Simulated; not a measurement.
# VSO5 (P4/n), small polaron or free hole, part 2 of 3

Question: is an added hole in VSO5 (P4/n) a free carrier or a small polaron? The trial puts it on one O atom. The model is a cell of 56 host atoms; several levels of theory are compared, with their cost.

Plane-wave PAW DFT, PBEsol+U; relaxation of all atoms of a supercell at fixed charge in a uniform background; PAW set soft_1.

So far: The structure; Relaxation with the hole, PBEsol+U (7 eV).

### Step 2. Relaxation with the hole, PBEsol+U (7 eV) (continued)

Relaxation path:

| step | energy less that of the first step (eV) | largest force component (eV/Å) |
| --- | --- | --- |
| 1 | 0.0000 | 4.8835 |
| 2 | -0.5452 | 4.0746 |
| 3 | -0.6432 | 1.2788 |
| 4 | -1.1816 | 0.0300 |
| 5 | -1.1816 | 0.0304 |
| 6 | -1.1843 | 0.0752 |
| 7 | -1.1865 | 0.0026 |
| 8 | -1.1865 | 0.0028 |

The atoms that moved most (Å, from the sites as typed, ahead of the random displacement, the mean shift of all atoms taken out):

| atom | dx | dy | dz | length |
| --- | --- | --- | --- | --- |
| S6 | 0.157 | 0.028 | 0.114 | 0.196 |
| V29 | -0.003 | -0.001 | -0.018 | 0.018 |
| V2 | -0.003 | 0.000 | -0.018 | 0.018 |
| V1 | -0.003 | 0.000 | -0.017 | 0.018 |
| V30 | -0.003 | -0.001 | -0.017 | 0.018 |
| O46 | -0.016 | 0.002 | -0.006 | 0.017 |
| O17 | -0.016 | 0.002 | -0.006 | 0.017 |
| O43 | -0.003 | -0.001 | -0.017 | 0.017 |

The moves above count from the input, in which the atoms at the trial site were already displaced.

Neighbours of the ideal centre at the end:

| atom | distance (Å) |
| --- | --- |
| O28 | 0.014 |
| S6 | 1.486 |
| V2 | 2.008 |
| O21 | 2.400 |
| O12 | 2.429 |
| O17 | 2.440 |
| O26 | 2.775 |
| O24 | 2.793 |
| O16 | 2.805 |
| O44 | 2.841 |

The sizes of all changes add to about 0.8 μB, shared by more than 30 atoms in effect: the carrier has spread out.

### Step 3. The states that it is compared with

Its energy has a meaning only beside the cell without the carrier and the carrier left in the undistorted cell, under the same functional.

Times on 4 threads of Intel Xeon Platinum 8488C (Sapphire Rapids), shared host:

| charge | start | kind | largest change of a moment (μB) | time |
| --- | --- | --- | --- | --- |
| 0 | ideal sites | relaxation | - | 37 s |
| +1 | the relaxed neutral cell | single point | 0.02 | 16 s |

### Step 4. States in the gap, PBEsol+U (7 eV)

A single point on the relaxed atoms asks for the levels and how far each is spread.

Contents of qp1_M1_trap.U7/input.yaml:

```yaml
crystal:
  lattice:
    - [6.27561682, 6.27561682, 0.0]
    - [-6.27561682, 6.27561682, 0.0]
    - [0.0, 0.0, 8.0968305]
  atoms:
    - { symbol: V, position: [0.249901, 0.750227, 0.307831], spin: 1.0 }
    - { symbol: V, position: [0.749898, 0.250215, 0.3078], spin: 1.0 }
    - { symbol: V, position: [0.249906, 0.250207, 0.192185], spin: -1.0 }
    - { symbol: V, position: [0.749903, 0.750211, 0.192202], spin: -1.0 }
    - { symbol: S, position: [-6.6e-05, 0.000214, 0.249998] }
    - { symbol: S, position: [0.499892, 0.500223, 0.249966] }
    - { symbol: S, position: [-0.00012, 0.500226, 0.249967] }
    - { symbol: S, position: [0.499917, 0.000218, 0.249993] }
    - { symbol: O, position: [0.389422, 0.07755, 0.141998] }
    - { symbol: O, position: [0.889369, 0.577528, 0.141961] }
    - { symbol: O, position: [0.077272, 0.110686, 0.141975] }
    - { symbol: O, position: [0.577224, 0.610732, 0.141992] }
    - { symbol: O, position: [0.24993, 0.2502, 0.38939] }
    - { symbol: O, position: [0.749878, 0.75017, 0.38941] }
    - { symbol: O, position: [0.249882, 0.750207, 0.110654] }
    - { symbol: O, position: [0.749888, 0.250187, 0.110621] }
    - { symbol: O, position: [0.422561, 0.389721, 0.141973] }
    - { symbol: O, position: [0.922614, 0.889668, 0.142056] }
    - { symbol: O, position: [0.110386, 0.422862, 0.142016] }
    - { symbol: O, position: [0.610439, 0.922899, 0.142022] }
    - { symbol: O, position: [0.3894, 0.577555, 0.35799] }
    - { symbol: O, position: [0.88944, 0.077597, 0.357976] }
    - { symbol: O, position: [0.077204, 0.610745, 0.357961] }
    - { symbol: O, position: [0.577249, 0.11072, 0.358012] }
    - { symbol: O, position: [0.422563, 0.88972, 0.357988] }
    - { symbol: O, position: [0.922514, 0.389745, 0.357983] }
    - { symbol: O, position: [0.110443, 0.92291, 0.358029] }
    - { symbol: O, position: [0.610394, 0.422864, 0.35796], spin: 1.0 }
    - { symbol: V, position: [0.249908, 0.750182, 0.80778], spin: 1.0 }
    - { symbol: V, position: [0.749902, 0.250179, 0.807839], spin: 1.0 }
    - { symbol: V, position: [0.24988, 0.2502, 0.692211], spin: -1.0 }
    - { symbol: V, position: [0.749887, 0.750199, 0.692175], spin: -1.0 }
    - { symbol: S, position: [-0.000121, 0.000201, 0.749985] }
    - { symbol: S, position: [0.499919, 0.500189, 0.749972] }
    - { symbol: S, position: [-9.4e-05, 0.500178, 0.749965] }
    - { symbol: S, position: [0.499862, 0.000183, 0.749987] }
    - { symbol: O, position: [0.389338, 0.077508, 0.642023] }
    - { symbol: O, position: [0.889413, 0.577547, 0.642008] }
    - { symbol: O, position: [0.077194, 0.110743, 0.642036] }
    - { symbol: O, position: [0.577257, 0.610673, 0.641969] }
    - { symbol: O, position: [0.249919, 0.250246, 0.889418] }
    - { symbol: O, position: [0.749878, 0.750215, 0.889382] }
    - { symbol: O, position: [0.249893, 0.750163, 0.610601] }
    - { symbol: O, position: [0.749907, 0.250179, 0.610663] }
    - { symbol: O, position: [0.422566, 0.389692, 0.641999] }
    - { symbol: O, position: [0.922523, 0.889732, 0.641972] }
    - { symbol: O, position: [0.110397, 0.422853, 0.641947] }
    - { symbol: O, position: [0.610343, 0.922836, 0.641985] }
    - { symbol: O, position: [0.389444, 0.577568, 0.857983] }
    - { symbol: O, position: [0.889392, 0.077517, 0.858032] }
    - { symbol: O, position: [0.077294, 0.610639, 0.857986] }
    - { symbol: O, position: [0.577231, 0.110672, 0.85798] }
    - { symbol: O, position: [0.422525, 0.889688, 0.85801] }
    - { symbol: O, position: [0.922573, 0.389675, 0.857969] }
    - { symbol: O, position: [0.110381, 0.922812, 0.857945] }
    - { symbol: O, position: [0.61041, 0.422849, 0.85799] }
  host:
    repeats: [1, 1, 2]
    atoms:
      - { symbol: V, position: [0.25, 0.75, 0.619468], spin: 1.0 }
      - { symbol: V, position: [0.75, 0.25, 0.619468], spin: 1.0 }
      # ... 26 more atoms of the perfect host
total_charge: 1
basis:
  ecutwfc: 420
  xc_grid: 2
hamiltonian:
  xc: pbesol
  hubbard:
    sites: [{ species: V, l: d, u_eff: 7.0 }]
    projectors: ortho-atomic
  pseudopotentials: { kind: paw, paw: { folder: soft_1 }, xc_functional: pbe }
kpoints:
  mp_grid: { grid: [1, 1, 1] }
magnetization:
  spin_polarized: true
  initial_magnetization: 1
  spin_locking: { lock_magnetization: hard }
scf:
  occupations: { method: fixed }
  max_iter: 80
output:
  forces: true
  charged_corrections:
    epsilon: [3.6, 3.6, 3.26]
    static_epsilon: [8.35, 8.35, 4.3]
    defect_position: [0.611719, 0.423525, 0.35756]
  eigenvalues: true
  eigenstates: { localisation: true }
  populations: true
  efg: {}
  write_density: true
  write_potential: true
  volumetric_format: npy
checkpoint:
  read: "../qp1_M1_trap.U7relax.run"
  write: "../qp1_M1_trap.U7.run"
  compress: false
  write_wavefunctions: true
  write_every: 100000
```

Command:

```console
$ dft run input.yaml --threads 4 --pin off --max-ram 9420MiB --backend cpu --events-out ev --progress --plain --runs-dir out
```

Numbers of over 12 decimals in the logs are rounded to 6 here.

What it wrote:

```text
[...]
Crystal: 56 atoms, lattice volume = 637.761 Å³
Basis set: ecut = 420 eV, 12411 PW (Γ), exchange–correlation on 120×120×120 points (8 copies of the dense FFT grid, shifted against one another)
Bands: 252, of which v1, the nominal top of the filled ones, is band 196 counted from 1 (195 counted from 0)
Symmetry: 1 space group operations
[...]
k-points: 1
[...]
Starting moments: Σ|m| = 9 μB on 9 of 56 sites; this step starts from the density that it was given
[...]
SCF iter   4: F=-52552.381173 eV  HF=-52552.381173 eV  |F-HF|=1.91e-9  |Δ(HF+E_count)|=   5.84e-8  Δρ=1.07e-6 (↑9.82e-7 ↓1.07e-6)  dr2=1.94e-8  dr2_m=1.58e-9  M=1.000 μB ∫|m|=13.537 μB  ethr=2.56e-11  ⟨swp⟩=9.0  Hψ=3514  notcnv=0
SCF 1 converged in 4 iterations: F = -52552.381173 eV  dr2 = 1.94e-8
[...]
SCF converged after 4 iterations
Magnetization: 1.0000 μB (196.0000 up, 195.0000 down)
Absolute magnetization: 13.5633 μB (∫|ρ↑−ρ↓|, with the PAW one-centre terms)
[...]
Per-site moments (μB) at R_I (Å): [(0.796337, 0.658560), (0.796272, 0.658567), (-0.802033, 0.658653), [... 53 left out ...]
Free energy (F): -52552.381173 eV
[...]
Internal energy: -52552.381173 eV  (E = F + TS)
E sigma→0 (E₀):  -52552.381173 eV
Fermi energy:    4.802038 (↑ 4.802038, ↓ 4.695091) eV
[...]
--- Forces (eV/Å), atoms counted from 1 ---
  atom   1  V      0.00076141    -0.00102858    -0.00130341
  atom   2  V     -0.00026763    -0.00002572    -0.00146277
[...]
atom  21  O  V_zz =   +13.326603   η = 0.1789   by run symmetry: allowed
[...]
atom  24  O  V_zz =   +13.326469   η = 0.1788   by run symmetry: allowed
[...]
atom  26  O  V_zz =   +13.325454   η = 0.1787   by run symmetry: allowed
[...]
atom  28  O  V_zz =   +13.325953   η = 0.1786   by run symmetry: allowed
[...]
atom  44  O  V_zz =    -0.882289   η = 0.0012   by run symmetry: allowed
[...]
F Makov-Payne    = n/a  (the rows are of the electrons' constant alone; dft place-levels tells what screens the charge)
[...]
--- Band table (eV) ---
[...]
Occupation matrices written to <dir>
--- Löwdin populations: 56 sites ---
  site symbol       q [e]    m [muB]
     0      V     11.3752     1.2732
     1      V     11.3751     1.2731
  [... 3 atoms left out ...]
     5      S      3.4287    -0.0053
  [... 5 atoms left out ...]
    11      O      6.7337     0.0386
  [... 3 atoms left out ...]
    15      O      6.5227    -0.2808
    16      O      6.7337     0.0387
  [... 3 atoms left out ...]
    20      O      6.7335     0.0290
  [... 2 atoms left out ...]
    23      O      6.7335     0.0291
  [... 1 atom left out ...]
    25      O      6.7334     0.0292
  [... 1 atom left out ...]
    27      O      6.7334     0.0292
  [... 15 atoms left out ...]
    43      O      6.5227    -0.2809
  [... 12 atoms left out ...]
  spilling = 0.012574 (of n_electrons = 391.000000)
```

It took 10 s on 4 threads of Intel Xeon Platinum 8488C (Sapphire Rapids), shared host; peak memory 1.2 GiB.

States next to the filling edge at the first k-point, on the run's own zero (eigenstates.tsv). The participation number counts the atoms that a state is spread over, of 56; bands count from 0.

| spin | band | energy (eV) | occupation | participation | largest share on | share |
| --- | --- | --- | --- | --- | --- | --- |
| down | 189 | 4.528 | 1.00 | 30.0 | O26 | 0.05 |
| down | 190 | 4.570 | 1.00 | 30.8 | V4 | 0.05 |
| down | 191 | 4.636 | 1.00 | 33.8 | O28 | 0.03 |
| down | 192 | 4.659 | 1.00 | 38.3 | V3 | 0.04 |
| down | 193 | 4.695 | 1.00 | 33.1 | O9 | 0.04 |
| down | 194 | 4.695 | 1.00 | 33.1 | O12 | 0.04 |
| down | 195 | 4.908 | 0.00 | 33.9 | O26 | 0.03 |
| down | 196 | 7.949 | 0.00 | 8.3 | V4 | 0.17 |
| down | 197 | 7.949 | 0.00 | 8.3 | V4 | 0.17 |
| down | 198 | 8.124 | 0.00 | 8.0 | V31 | 0.17 |
| down | 199 | 8.124 | 0.00 | 8.0 | V3 | 0.17 |
| up | 190 | 4.492 | 1.00 | 30.2 | V2 | 0.05 |
| up | 191 | 4.532 | 1.00 | 33.8 | O9 | 0.03 |
| up | 192 | 4.606 | 1.00 | 38.2 | V1 | 0.04 |
| up | 193 | 4.646 | 1.00 | 32.5 | O21 | 0.04 |
| up | 194 | 4.646 | 1.00 | 32.5 | O23 | 0.04 |
| up | 195 | 4.802 | 1.00 | 34.0 | O9 | 0.03 |
| up | 196 | 7.957 | 0.00 | 8.3 | V2 | 0.17 |
| up | 197 | 7.957 | 0.00 | 8.3 | V2 | 0.17 |
| up | 198 | 8.131 | 0.00 | 7.9 | V29 | 0.17 |
| up | 199 | 8.131 | 0.00 | 7.9 | V29 | 0.17 |
| up | 200 | 8.592 | 0.00 | 7.5 | V1 | 0.17 |

Under PBEsol+U (7 eV) at the zone centre alone, the highest filled state is spin up, spread over 34 of 56 atoms, and the lowest empty one, 0.11 eV above it, is spin down, spread over 34 of 56 atoms.

Löwdin populations of the atoms near the centre, and their excess over far atoms of the same element, which can also hold differences between inequivalent host sites (the log counts sites from 0):

| atom | distance from the centre (Å) | electrons | excess |
| --- | --- | --- | --- |
| O28 | 0.01 | 6.733 | 0.038 |
| S6 | 1.49 | 3.429 | 0.000 |
| V2 | 2.01 | 11.375 | 0.000 |
| O21 | 2.40 | 6.733 | 0.038 |
| O12 | 2.43 | 6.734 | 0.038 |
| O17 | 2.44 | 6.734 | 0.038 |
| O26 | 2.77 | 6.733 | 0.038 |
| O24 | 2.79 | 6.733 | 0.038 |

Spin density in the ab plane at fractional z = 0.358, through the centre, with atoms of V and O within 0.45 Å of it.

Values in e/Å³, 13 rows by 16 columns, each cell a mean:
```
0.00 0.02 0.05 0.00 0.00 0.00 0.03 0.00 0.00 0.00 0.00 0.00 0.00 0.00 0.00 0.00
0.01 0.03 0.00 0.03 0.06 0.01 0.01 0.05 0.01 0.00 0.00 0.00 0.00 0.00 0.00 0.00
0.00 0.01 0.06 0.18 0.29 0.07 0.01 0.01 0.00 0.00 0.01 0.09 0.13 0.02 0.00 0.00
0.00 0.01 0.07 0.24 0.32 0.14 0.02 0.00 0.00 0.00 0.01 0.12 0.17 0.03 0.00 0.00
0.04 0.02 0.00 0.06 0.08 0.00 0.02 0.01 0.00 0.00 0.00 0.01 0.01 0.00 0.00 0.00
0.00 0.03 0.02 0.00 0.00 0.02 0.04 0.01 0.00 0.00 0.00 0.00 0.00 0.00 0.00 0.00
0.00 0.00 0.00 0.00 0.00 0.01 0.01 0.00 0.00 0.01 0.03 0.00 0.00 0.00 0.01 0.00
0.00 0.00 0.00 0.00 0.00 0.00 0.00 0.00 0.01 0.04 0.01 0.01 0.02 0.01 0.04 0.02
0.01 0.00 0.00 0.03 0.04 0.01 0.00 0.00 0.00 0.01 0.01 0.07 0.17 0.02 0.00 0.04
0.00 0.00 0.01 0.14 0.21 0.03 0.00 0.00 0.00 0.01 0.10 0.30 0.36 0.16 0.02 0.00
0.00 0.00 0.01 0.05 0.07 0.01 0.00 0.00 0.02 0.01 0.01 0.13 0.19 0.04 0.01 0.00
0.00 0.00 0.00 0.00 0.00 0.00 0.00 0.00 0.03 0.04 0.01 0.02 0.02 0.00 0.03 0.02
0.00 0.00 0.01 0.00 0.00 0.00 0.00 0.00 0.00 0.01 0.01 0.00 0.00 0.03 0.03 0.00
```
Columns run along a (8.9 Å), rows up along b (8.9 Å). Atoms in or near the plane, at fractional coordinates: V at (0.25, 0.75), V at (0.75, 0.25), O at (0.25, 0.25), O at (0.75, 0.75), O at (0.39, 0.58), O at (0.89, 0.08), O at (0.08, 0.61), O at (0.58, 0.11), O at (0.42, 0.89), O at (0.92, 0.39), O at (0.11, 0.92), O at (0.61, 0.42).

Valence density in the ab plane at fractional z = 0.358, through the centre, with atoms of V and O within 0.45 Å of it. It is the smooth field of the valence electrons, not physical close to the nuclei.

Ten even steps from '_' (0.0 e/Å³) to '@' (7.6 e/Å³), each cell a mean:
```
..::==++::__________......________________________
__--%%@@--________::**++::________________________
__::++++::________--@@##::________________________
____....__________::====..________________________
__________::==::____..____________..----..________
________..++@@++..________________::****::________
__________==##==..________________..++++..________
__::::..__......____________________....__________
::**%%--________..----..__________________________
::##%%==________--%%%%--__________________________
..----..________::####--..________________________
__..______________::::..____....__________________
__________________________..--++--__________..::..
..________________________..++@@**..______..==**--
..________________________..--**==..______::##@@++
______________________________....________..--++::
__________::--::__________________..--==..________
________..==##==..________________--%%%%--________
__________--++--..________________::****::________
__________......__________..::::____....__________
________________________..==%%**..________::--::__
________________________..==%%**..______..++@@++..
__________________________::--::________..++%%++..
____....__________________....____________..::::..
```
Columns run along a (8.9 Å), rows up along b (8.9 Å). Atoms in or near the plane, at fractional coordinates: V at (0.25, 0.75), V at (0.75, 0.25), O at (0.25, 0.25), O at (0.75, 0.75), O at (0.39, 0.58), O at (0.89, 0.08), O at (0.08, 0.61), O at (0.58, 0.11), O at (0.42, 0.89), O at (0.92, 0.39), O at (0.11, 0.92), O at (0.61, 0.42).

(Continued in part 3 of 3.)

[Logs are printed without paths, hosts, clocks, repeated set-up lines and the standing remarks that a program may print on its own settings, such as how far it seeks lower states.]

[Hosts, paths, dates, database ids (printed as entryN), source tags and the programs' standing remarks are cut or masked in the printed files.]

[For some hosts the program warned that the k-mesh of the response run may be too coarse for force constants and the static dielectric constant; such warnings are not shown here.]
